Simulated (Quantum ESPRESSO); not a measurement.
# LiBr (Fm-3m): phonons against volume, part 5 of 8

Wanted: mode Grüneisen parameters of LiBr and a free-energy fit over volumes.

What experiment has found for this phase:
- volume expansion coefficient 149.4 1e-6/K and heat capacity C_P per formula unit 48.9 J/mol/K near room temperature (given in “High-Throughput Prediction of Finite-Temperature Properties using the Quasi-Harmonic Approximation”, 2016, arXiv:1603.06924)
- volume expansion coefficient 146.7 1e-6/K near room temperature (given in “Descriptors for thermal expansion in solids”, 2017, arXiv:1701.03966)

Quantum ESPRESSO 7.5; DFT LDA, scalar-relativistic, plane waves, GBRV ultrasoft pseudopotentials.

So far. Step 4 (Ground state at this cell): On a basis chosen for the relaxed cell the pressure is -0.0060 GPa, small enough for phonons. Step 5 (Zone-centre response): The Born charges sum to zero within 0.0062 e; the rest is removed before use. Acoustic frequencies in this log differ from zero by the error of the sum rule, which ph.x does not impose.

### 6. Forces on a displaced cell

One atom (for the harmonic constants) or a pair of atoms (for the cubic ones) is moved by a few hundredths of an ångström; the forces on all atoms give a column of force constants. The threshold is tight because the forces are small.

System of this step: LiBr. The cell holds 54 atoms: 27 Li and 27 Br. Its edges and angles: a = 11.264 Å, b = 11.264 Å, c = 11.264 Å, α = 60.0°, β = 60.0°, γ = 60.0°. It derives from LiBr, repeated 3×3×3.

disp-00002.in

```
 &control
    calculation='scf',
    prefix='x',
    outdir='./tmp',
    pseudo_dir='./pseudo',
    tprnfor=.true.,
    disk_io='none',
 /
 &system
    ibrav=0,
    nat=54,
    ntyp=2,
    ecutwfc=45.0,
    ecutrho=270.0,
    occupations='fixed',
    nbnd=137,
 /
 &electrons
    conv_thr=1.0d-11,
    mixing_beta=0.7,
    electron_maxstep=100,
 /
ATOMIC_SPECIES
 Li      6.9400  Li.upf
 Br     79.9040  Br.upf
CELL_PARAMETERS angstrom
     0.000000000    7.965140685    7.965140685
     7.965140685    0.000000000    7.965140685
     7.965140685    7.965140685    0.000000000
ATOMIC_POSITIONS crystal
 Li     0.000000000   0.000000000   0.000000000
 Li     0.333333333   0.000000000   0.000000000
 Li     0.666666667   0.000000000   0.000000000
 Li     0.000000000   0.333333333   0.000000000
 Li     0.333333333   0.333333333   0.000000000
 Li     0.666666667   0.333333333   0.000000000
 Li     0.000000000   0.666666667   0.000000000
 Li     0.333333333   0.666666667   0.000000000
 Li     0.666666667   0.666666667   0.000000000
 Li     0.000000000   0.000000000   0.333333333
 Li     0.333333333   0.000000000   0.333333333
 Li     0.666666667   0.000000000   0.333333333
 Li     0.000000000   0.333333333   0.333333333
 Li     0.333333333   0.333333333   0.333333333
 Li     0.666666667   0.333333333   0.333333333
 Li     0.000000000   0.666666667   0.333333333
 Li     0.333333333   0.666666667   0.333333333
 Li     0.666666667   0.666666667   0.333333333
 Li     0.000000000   0.000000000   0.666666667
 Li     0.333333333   0.000000000   0.666666667
 Li     0.666666667   0.000000000   0.666666667
 Li     0.000000000   0.333333333   0.666666667
 Li     0.333333333   0.333333333   0.666666667
 Li     0.666666667   0.333333333   0.666666667
 Li     0.000000000   0.666666667   0.666666667
 Li     0.333333333   0.666666667   0.666666667
 Li     0.666666667   0.666666667   0.666666667
 Br     0.168442170   0.166666667   0.166666667
 Br     0.500000000   0.166666667   0.166666667
 Br     0.833333333   0.166666667   0.166666667
 Br     0.166666667   0.500000000   0.166666667
 Br     0.500000000   0.500000000   0.166666667
 Br     0.833333333   0.500000000   0.166666667
 Br     0.166666667   0.833333333   0.166666667
 Br     0.500000000   0.833333333   0.166666667
 Br     0.833333333   0.833333333   0.166666667
 Br     0.166666667   0.166666667   0.500000000
 Br     0.500000000   0.166666667   0.500000000
 Br     0.833333333   0.166666667   0.500000000
 Br     0.166666667   0.500000000   0.500000000
 Br     0.500000000   0.500000000   0.500000000
 Br     0.833333333   0.500000000   0.500000000
 Br     0.166666667   0.833333333   0.500000000
 Br     0.500000000   0.833333333   0.500000000
 Br     0.833333333   0.833333333   0.500000000
 Br     0.166666667   0.166666667   0.833333333
 Br     0.500000000   0.166666667   0.833333333
 Br     0.833333333   0.166666667   0.833333333
 Br     0.166666667   0.500000000   0.833333333
 Br     0.500000000   0.500000000   0.833333333
 Br     0.833333333   0.500000000   0.833333333
 Br     0.166666667   0.833333333   0.833333333
 Br     0.500000000   0.833333333   0.833333333
 Br     0.833333333   0.833333333   0.833333333
K_POINTS automatic
 2 2 2 0 0 0
```

Started as:

```console
OMP_NUM_THREADS=1 mpirun -n 4 pw.x -nk 4 -in disp-00002.in > disp-00002.out
```

What it wrote:

```text
[banner, memory and clock lines left out]
Program PWSCF v.7.5

     Message from routine setup:
     using ibrav=0 with symmetry is DISCOURAGED, use correct ibrav instead

     G-vector sticks info

     bravais-lattice index     =            0
     lattice parameter (alat)  =      21.2866  a.u.
     unit-cell volume          =    6820.3545 (a.u.)^3
     number of atoms/cell      =           54
     number of atomic types    =            2
     number of electrons       =       270.00
     number of Kohn-Sham states=          137
     kinetic-energy cutoff     =      45.0000  Ry
     charge density cutoff     =     270.0000  Ry
     scf convergence threshold =      1.0E-11
     mixing beta               =       0.7000
     number of iterations used =            8  plain     mixing
     Exchange-correlation=  SLA  PZ   NOGX NOGC
                           (   1   1   0   0   0   0   0)

     celldm(1)=  21.286650  celldm(2)=   0.000000  celldm(3)=   0.000000
     celldm(4)=   0.000000  celldm(5)=   0.000000  celldm(6)=   0.000000

     crystal axes: (cart. coord. in units of alat)
               a(1) = (   0.000000   0.707107   0.707107 )
               a(2) = (   0.707107   0.000000   0.707107 )
               a(3) = (   0.707107   0.707107   0.000000 )

     reciprocal axes: (cart. coord. in units 2 pi/alat)
               b(1) = ( -0.707107  0.707107  0.707107 )
               b(2) = (  0.707107 -0.707107  0.707107 )
               b(3) = (  0.707107  0.707107 -0.707107 )

     PseudoPot. # 1 for Li read from file:
     ./pseudo/Li.upf
     Pseudo is Ultrasoft, Zval =  3.0
     Using radial grid of  751 points,  5 beta functions with:
                l(1) =   0
                l(2) =   0
                l(3) =   0
                l(4) =   1
                l(5) =   1
     Q(r) pseudized with 10 coefficients,  rinner =    1.150   1.150   1.150

     PseudoPot. # 2 for Br read from file:
     ./pseudo/Br.upf
     Pseudo is Ultrasoft + core correction, Zval =  7.0
     Using radial grid of  879 points,  6 beta functions with:
                l(1) =   0
                l(2) =   0
                l(3) =   1
                l(4) =   1
                l(5) =   2
                l(6) =   2
     Q(r) pseudized with  8 coefficients,  rinner =    1.100   1.100   1.100
                                                       1.100   1.100

     atomic species   valence    mass     pseudopotential
     Li                3.00     6.94000     Li( 1.00)
     Br                7.00    79.90400     Br( 1.00)

      4 Sym. Ops. (no inversion) found ( 2 have fractional translation)

   Cartesian axes

     site n.     atom                  positions (alat units)
         1        Li     tau(   1) = (   0.0000000   0.0000000   0.0000000  )
         2        Li     tau(   2) = (   0.0000000   0.2357023   0.2357023  )
         3        Li     tau(   3) = (   0.0000000   0.4714045   0.4714045  )
         4        Li     tau(   4) = (   0.2357023   0.0000000   0.2357023  )
         5        Li     tau(   5) = (   0.2357023   0.2357023   0.4714045  )
         6        Li     tau(   6) = (   0.2357023   0.4714045   0.7071068  )
         7        Li     tau(   7) = (   0.4714045   0.0000000   0.4714045  )
         8        Li     tau(   8) = (   0.4714045   0.2357023   0.7071068  )
         9        Li     tau(   9) = (   0.4714045   0.4714045   0.9428090  )
        10        Li     tau(  10) = (   0.2357023   0.2357023   0.0000000  )
        11        Li     tau(  11) = (   0.2357023   0.4714045   0.2357023  )
        12        Li     tau(  12) = (   0.2357023   0.7071068   0.4714045  )
        13        Li     tau(  13) = (   0.4714045   0.2357023   0.2357023  )
        14        Li     tau(  14) = (   0.4714045   0.4714045   0.4714045  )
        15        Li     tau(  15) = (   0.4714045   0.7071068   0.7071068  )
        16        Li     tau(  16) = (   0.7071068   0.2357023   0.4714045  )
[...]
20        Li     tau(  20) = (   0.4714045   0.7071068   0.2357023  )
        21        Li     tau(  21) = (   0.4714045   0.9428090   0.4714045  )
        22        Li     tau(  22) = (   0.7071068   0.4714045   0.2357023  )
        23        Li     tau(  23) = (   0.7071068   0.7071068   0.4714045  )
        24        Li     tau(  24) = (   0.7071068   0.9428090   0.7071068  )
        25        Li     tau(  25) = (   0.9428090   0.4714045   0.4714045  )
        26        Li     tau(  26) = (   0.9428090   0.7071068   0.7071068  )
        27        Li     tau(  27) = (   0.9428090   0.9428090   0.9428090  )
        28        Br     tau(  28) = (   0.2357023   0.2369577   0.2369577  )
        29        Br     tau(  29) = (   0.2357023   0.4714045   0.4714045  )
        30        Br     tau(  30) = (   0.2357023   0.7071068   0.7071068  )
        31        Br     tau(  31) = (   0.4714045   0.2357023   0.4714045  )
        32        Br     tau(  32) = (   0.4714045   0.4714045   0.7071068  )
        33        Br     tau(  33) = (   0.4714045   0.7071068   0.9428090  )
        34        Br     tau(  34) = (   0.7071068   0.2357023   0.7071068  )
        35        Br     tau(  35) = (   0.7071068   0.4714045   0.9428090  )
        36        Br     tau(  36) = (   0.7071068   0.7071068   1.1785113  )
        37        Br     tau(  37) = (   0.4714045   0.4714045   0.2357023  )
        38        Br     tau(  38) = (   0.4714045   0.7071068   0.4714045  )
        39        Br     tau(  39) = (   0.4714045   0.9428090   0.7071068  )
        40        Br     tau(  40) = (   0.7071068   0.4714045   0.4714045  )
        41        Br     tau(  41) = (   0.7071068   0.7071068   0.7071068  )
        42        Br     tau(  42) = (   0.7071068   0.9428090   0.9428090  )
        43        Br     tau(  43) = (   0.9428090   0.4714045   0.7071068  )
[...]
47        Br     tau(  47) = (   0.7071068   0.9428090   0.4714045  )
        48        Br     tau(  48) = (   0.7071068   1.1785113   0.7071068  )
        49        Br     tau(  49) = (   0.9428090   0.7071068   0.4714045  )
        50        Br     tau(  50) = (   0.9428090   0.9428090   0.7071068  )
        51        Br     tau(  51) = (   0.9428090   1.1785113   0.9428090  )
        52        Br     tau(  52) = (   1.1785113   0.7071068   0.7071068  )
        53        Br     tau(  53) = (   1.1785113   0.9428090   0.9428090  )
        54        Br     tau(  54) = (   1.1785113   1.1785113   1.1785113  )

     number of k points=     5
                       cart. coord. in units 2pi/alat
        k(    1) = (   0.0000000   0.0000000   0.0000000), wk =   0.2500000
        k(    2) = (  -0.3535534  -0.3535534   0.3535534), wk =   0.5000000
        k(    3) = (  -0.7071068   0.0000000   0.0000000), wk =   0.2500000
        k(    4) = (  -0.3535534  -0.3535534  -0.3535534), wk =   0.5000000
        k(    5) = (   0.0000000  -0.7071068   0.0000000), wk =   0.5000000

     Dense  grid:   511135 G-vectors     FFT dimensions: ( 120, 120, 120)

     Smooth grid:   278217 G-vectors     FFT dimensions: (  96,  96,  96)

     Initial potential from superposition of free atoms

     starting charge     257.8292, renormalised to     270.0000
     Starting wfcs are  243 randomized atomic wfcs

     per-process dynamical memory:   909.4 Mb

     Self-consistent Calculation

     iteration #  1     ecut=    45.00 Ry     beta= 0.70
     Davidson diagonalization with overlap
     ethr =  1.00E-02,  avg # of iterations =  2.2

     Threshold (ethr) on eigenvalues was too large:
     Diagonalizing with lowered threshold

     Davidson diagonalization with overlap
     ethr =  1.75E-04,  avg # of iterations =  3.2

     total energy              =   -1649.33509276 Ry
     estimated scf accuracy    <       0.49890464 Ry

     iteration #  2     ecut=    45.00 Ry     beta= 0.70
     Davidson diagonalization with overlap
     ethr =  1.85E-04,  avg # of iterations =  2.0

     total energy              =   -1649.36933924 Ry
     estimated scf accuracy    <       0.01900428 Ry

     iteration #  3     ecut=    45.00 Ry     beta= 0.70
     Davidson diagonalization with overlap
     ethr =  7.04E-06,  avg # of iterations =  3.0

     total energy              =   -1649.37714703 Ry
     estimated scf accuracy    <       0.00050516 Ry

     iteration #  4     ecut=    45.00 Ry     beta= 0.70
     Davidson diagonalization with overlap
     ethr =  1.87E-07,  avg # of iterations =  4.2

     total energy              =   -1649.37747576 Ry
     estimated scf accuracy    <       0.00001859 Ry

     iteration #  5     ecut=    45.00 Ry     beta= 0.70
     Davidson diagonalization with overlap
     ethr =  6.88E-09,  avg # of iterations =  6.2

     total energy              =   -1649.37749889 Ry
     estimated scf accuracy    <       0.00000081 Ry

     iteration #  6     ecut=    45.00 Ry     beta= 0.70
     Davidson diagonalization with overlap
     ethr =  3.01E-10,  avg # of iterations =  8.4

     total energy              =   -1649.37749957 Ry
     estimated scf accuracy    <       0.00000029 Ry

     iteration #  7     ecut=    45.00 Ry     beta= 0.70
     Davidson diagonalization with overlap
     ethr =  1.07E-10,  avg # of iterations =  5.6

     total energy              =   -1649.37749963 Ry
     estimated scf accuracy    <          9.9E-09 Ry

     iteration #  8     ecut=    45.00 Ry     beta= 0.70
     Davidson diagonalization with overlap
     ethr =  3.66E-12,  avg # of iterations =  5.6

     total energy              =   -1649.37749964 Ry
     estimated scf accuracy    <          1.9E-09 Ry

     iteration #  9     ecut=    45.00 Ry     beta= 0.70
     Davidson diagonalization with overlap
     ethr =  6.92E-13,  avg # of iterations =  4.0

     total energy              =   -1649.37749964 Ry
     estimated scf accuracy    <          4.3E-10 Ry

     iteration # 10     ecut=    45.00 Ry     beta= 0.70
     Davidson diagonalization with overlap
     ethr =  1.57E-13,  avg # of iterations =  3.2

     End of self-consistent calculation

          k = 0.0000 0.0000 0.0000 ( 34717 PWs)   bands (ev):

   -40.4669 -40.4665 -40.4592 -40.4588 -40.4583 -40.4577 -40.4577 -40.4576
   -40.4574 -40.4573 -40.4573 -40.4573 -40.4572 -40.4570 -40.4570 -40.4570
   -40.4568 -40.4568 -40.4566 -40.4566 -40.4566 -40.4566 -40.4566 -40.4555
   -40.4555 -40.4477 -40.4473 -11.1679 -10.7266 -10.7261 -10.7249 -10.7248
   -10.7248 -10.7248 -10.7236 -10.7231 -10.5499 -10.5488 -10.5481 -10.5481
   -10.5474 -10.5463 -10.3713 -10.3704 -10.3703 -10.3702 -10.3694 -10.3689
   -10.3689 -10.3684 -10.3676 -10.3675 -10.3672 -10.3664  -0.0146  -0.0146
    -0.0133  -0.0133  -0.0132  -0.0132  -0.0121  -0.0120   0.0275   0.0276
     0.0280   0.0281   0.0281   0.0282   0.0343   0.0343   0.0367   0.0368
     0.0370   0.0373   0.0373   0.0377   0.0379   0.0380   0.0407   0.0408
     0.1954   0.1956   0.1966   0.1982   0.1985   0.1986   0.1987   0.1988
     0.1991   0.2007   0.2018   0.2020   1.6263   1.6263   1.6276   1.6277
     1.6282   1.6282   1.6283   1.6283   1.6288   1.6289   1.6303   1.6303
     1.8882   1.8897   1.8915   1.8917   1.8917   1.8917   1.8918   1.8918
     1.8919   1.8921   1.8940   1.8954   2.4731   2.4731   2.4740   2.4742
     2.4742   2.4743   2.4751   2.4752   2.4753   2.4754   2.4761   2.4762
[...]
8.4551

          k =-0.3536-0.3536 0.3536 ( 34844 PWs)   bands (ev):

[...]
8.6289

          k =-0.7071 0.0000 0.0000 ( 34708 PWs)   bands (ev):

[...]
9.3217

          k =-0.3536-0.3536-0.3536 ( 34844 PWs)   bands (ev):

[...]
8.6278

          k = 0.0000-0.7071 0.0000 ( 34708 PWs)   bands (ev):

[...]
-0.0185  -0.0180  -0.0179   0.6494   0.6515   0.6515   0.6536   0.8207
     0.8212   0.8213   0.8218   0.9920   0.9926   0.9951   0.9953   0.9960
     0.9961   0.9986   0.9993   1.3285   1.3286   1.3413   1.3427   1.3428
     1.3441   1.5623   1.5640   1.5651   1.5657   1.5669   1.5675   1.5685
     1.5701   1.6970   1.6986   1.8083   1.8106   1.8114   1.8137   1.9065
     1.9077   1.9081   1.9088   1.9088   1.9096   1.9101   1.9112   2.0837
     2.0851   2.0858   2.0862   2.0863   2.0868   2.0874   2.0889   2.3136
     2.3136   2.3165   2.3165   2.6635   2.6639   2.6642   2.6646   9.3197
     9.3233

     highest occupied, lowest unoccupied level (ev):     2.7186    7.8647

!    total energy              =   -1649.37749964 Ry
     estimated scf accuracy    <          6.1E-12 Ry

     The total energy is the sum of the following terms:
     one-electron contribution =    -189.01818697 Ry
     hartree contribution      =     165.36921029 Ry
     xc contribution           =    -787.06872206 Ry
     ewald contribution        =    -838.65980090 Ry

     convergence has been achieved in  10 iterations

     Forces acting on atoms (cartesian axes, Ry/au):

     atom    1 type  1   force =    -0.00004160   -0.00002016   -0.00002016
     atom    2 type  1   force =     0.00000152    0.00005505    0.00005505
     atom    3 type  1   force =     0.00004202   -0.00001985   -0.00001985
     atom    4 type  1   force =     0.00000000    0.00021847    0.00005625
     atom    5 type  1   force =    -0.00000000    0.00005348    0.00024872
     atom    6 type  1   force =     0.00000000   -0.00005233   -0.00005346
     atom    7 type  1   force =     0.00000037    0.00002165    0.00002178
     atom    8 type  1   force =    -0.00003301   -0.00000272   -0.00001975
     atom    9 type  1   force =     0.00003292   -0.00001995   -0.00000285
     atom   10 type  1   force =     0.00000000    0.00005625    0.00021847
     atom   11 type  1   force =     0.00000000    0.00024872    0.00005348
     atom   12 type  1   force =    -0.00000000   -0.00005346   -0.00005233
     atom   13 type  1   force =    -0.00000152    0.00005505    0.00005505
     atom   14 type  1   force =    -0.00004202   -0.00001985   -0.00001985
     atom   15 type  1   force =     0.00004160   -0.00002016   -0.00002016
     atom   16 type  1   force =    -0.00003292   -0.00000285   -0.00001995
[...]
atom   47 type  2   force =    -0.00017695   -0.00002382    0.00013765
     atom   48 type  2   force =    -0.00000043    0.00001181    0.00001219
     atom   49 type  2   force =     0.00000000   -0.00003778   -0.00004021
     atom   50 type  2   force =     0.00000000   -0.00000303    0.00003322
     atom   51 type  2   force =    -0.00000000    0.00003214   -0.00000205
     atom   52 type  2   force =     0.00001022    0.00000179    0.00000179
     atom   53 type  2   force =    -0.00000048   -0.00000267   -0.00000267
     atom   54 type  2   force =    -0.00001064    0.00000168    0.00000168

     Total force =     0.002506     Total SCF correction =     0.000005
     Message from routine punch:
     Nothing written, as per user request (disk_io='none')
```

Run time: 15 min. Hardware: 4 MPI ranks of Intel Xeon at 2.70GHz, shared host.

This step gave:

| Quantity | Value |
| --- | --- |
| gap on the k-mesh | 5.146 eV |

At this level the gap is 5.15 eV on the k-mesh of the self-consistent run, which can miss the band edges.

### 7. A displaced supercell

One atom (for the harmonic constants) or a pair of atoms (for the cubic ones) is moved by a few hundredths of an ångström; the forces on all atoms give a column of force constants. The threshold is tight because the forces are small.

disp-00001.in, as its differences from disp-00002.in of step 6:

```diff
@@ -30,3 +30,3 @@
 ATOMIC_POSITIONS crystal
- Li     0.000000000   0.000000000   0.000000000
+ Li     0.001775504   0.000000000   0.000000000
  Li     0.333333333   0.000000000   0.000000000
@@ -57,3 +57,3 @@
  Li     0.666666667   0.666666667   0.666666667
- Br     0.168442170   0.166666667   0.166666667
+ Br     0.166666667   0.166666667   0.166666667
  Br     0.500000000   0.166666667   0.166666667
```

Started as:

```console
OMP_NUM_THREADS=1 mpirun -n 4 pw.x -nk 4 -in disp-00001.in > disp-00001.out
```

What it wrote:

```text
[banner, memory and clock lines left out]
Program PWSCF v.7.5

     Message from routine setup:
     using ibrav=0 with symmetry is DISCOURAGED, use correct ibrav instead

     G-vector sticks info

     bravais-lattice index     =            0
     lattice parameter (alat)  =      21.2866  a.u.
     unit-cell volume          =    6820.3545 (a.u.)^3
     number of atoms/cell      =           54
     number of atomic types    =            2
     number of electrons       =       270.00
[...]
atom    1 type  1   force =     0.00000000   -0.00082479   -0.00082479
     atom    2 type  1   force =    -0.00000000    0.00011802    0.00011802
     atom    3 type  1   force =     0.00000000    0.00011647    0.00011647
[...]
atom   53 type  2   force =     0.00004186   -0.00002032   -0.00002032
     atom   54 type  2   force =    -0.00004211   -0.00002029   -0.00002029

     Total force =     0.001397     Total SCF correction =     0.000005
     Message from routine punch:
     Nothing written, as per user request (disk_io='none')
[key lines of the parts left out:]
!    total energy              =   -1649.37751879 Ry
convergence has been achieved in  10 iterations
```

The job ended after 16 min (4 MPI ranks; 63 min of CPU time).

(Part 5 of 8 ends here.)

[Logs are printed without paths, hosts, clocks, repeated set-up lines and the standing remarks that a program may print on its own settings, such as how far it seeks lower states.]

[Hosts, paths, dates, database ids (printed as entryN), source tags and the programs' standing remarks are cut or masked in the printed files.]

[A step with changed settings may run another functional than the one named; its input shows which.]

[Of the runs on displaced cells, only some may be shown.]
